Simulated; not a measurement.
In doubt: masses and optical values from hybrid runs of this build are listed as unsure (in some of the runs), which bears on the screening that GW takes from such a start.

The crystal is Zr3N4 (I-43d).

```cif
data_structure
_symmetry_space_group_name_H-M 'P 1'
_symmetry_Int_Tables_number 1
_cell_length_a 5.8370
_cell_length_b 5.8370
_cell_length_c 5.8370
_cell_angle_alpha 109.471
_cell_angle_beta 109.471
_cell_angle_gamma 109.471
_cell_volume 153.09
loop_
_atom_site_label
_atom_site_type_symbol
_atom_site_fract_x
_atom_site_fract_y
_atom_site_fract_z
_atom_site_occupancy
Zr1 Zr 0.25000 0.62500 0.37500 1
Zr2 Zr 0.37500 0.25000 0.62500 1
Zr3 Zr 0.75000 0.87500 0.12500 1
Zr4 Zr 0.12500 0.75000 0.87500 1
Zr5 Zr 0.62500 0.37500 0.25000 1
Zr6 Zr 0.87500 0.12500 0.75000 1
N7 N 0.12600 0.12600 0.12600 1
N8 N 0.87400 0.50000 0.00000 1
N9 N 0.50000 0.00000 0.37400 1
N10 N 0.00000 0.87400 0.50000 1
N11 N 0.37400 0.50000 0.00000 1
N12 N 0.62600 0.62600 0.62600 1
N13 N 0.00000 0.37400 0.50000 1
N14 N 0.50000 0.00000 0.87400 1
```

The cell and positions come from the Crystallography Open Database and are kept as given unless a step says otherwise.

Gaps computed with an electronic-structure code without a self-energy: HSE06 1.57 eV, PBE0 2.27 eV and LDA 0.62 eV.

Q: Estimate the G0W0@HSE06 gap with 4×4×4 mesh, 390 empty bands, screening to 108 eV, PAW set soft_1 files.

About 1.36 eV: on its mesh the run moves the gap from 1.57 eV by −0.21 eV. Among the scalar-relativistic levels given, HSE06 is nearest (+0.21 eV). Bands and cutoff are finite, so the gap is not at the basis limit. The miss can reach some tenths of an eV and take either sign; the mesh is an error of its own. The many-body steps are scalar-relativistic: spin-orbit coupling is not in them.

Measured cost of this study's runs, whether or not they are used above (Zr3N4, 14 atoms, cutoff 420 eV), all on 1 × NVIDIA H100 80GB HBM3 (shared by up to 6 runs) with 2 threads of AMD EPYC 7R13 (Zen 3), shared host:

| run | level | k-mesh | empty bands | screening cutoff | frequencies | wall time |
| --- | --- | --- | --- | --- | --- | --- |
| SCF and bands | HSE06 | 4×4×4 | – | – | – | 35 s |
| G0W0 | HSE06 | 4×4×4 | 390 | 108 eV | contour deformation | 69 s |
| SCF and bands | PBE0 | 4×4×4 | – | – | – | 33 s |
| SCF and bands | LDA | 6×6×6 | – | – | – | 6.5 s |

[Paths, hosts, dates, memory and timing lines, banners, echoed tables and standing remarks are left out of the program output.]

[Logs are printed without paths, hosts, clocks, repeated set-up lines and the standing remarks that a program may print on its own settings, such as how far it seeks lower states.]

[Runs of the session that timed out or met a known fault of the program may be left out.]

[Cells called generated may have been cut or substituted from an entry of the Crystallography Open Database or the Materials Project.]

[Hosts, paths, dates, database ids (printed as entryN), source tags and the programs' standing remarks are cut or masked in the printed files.]
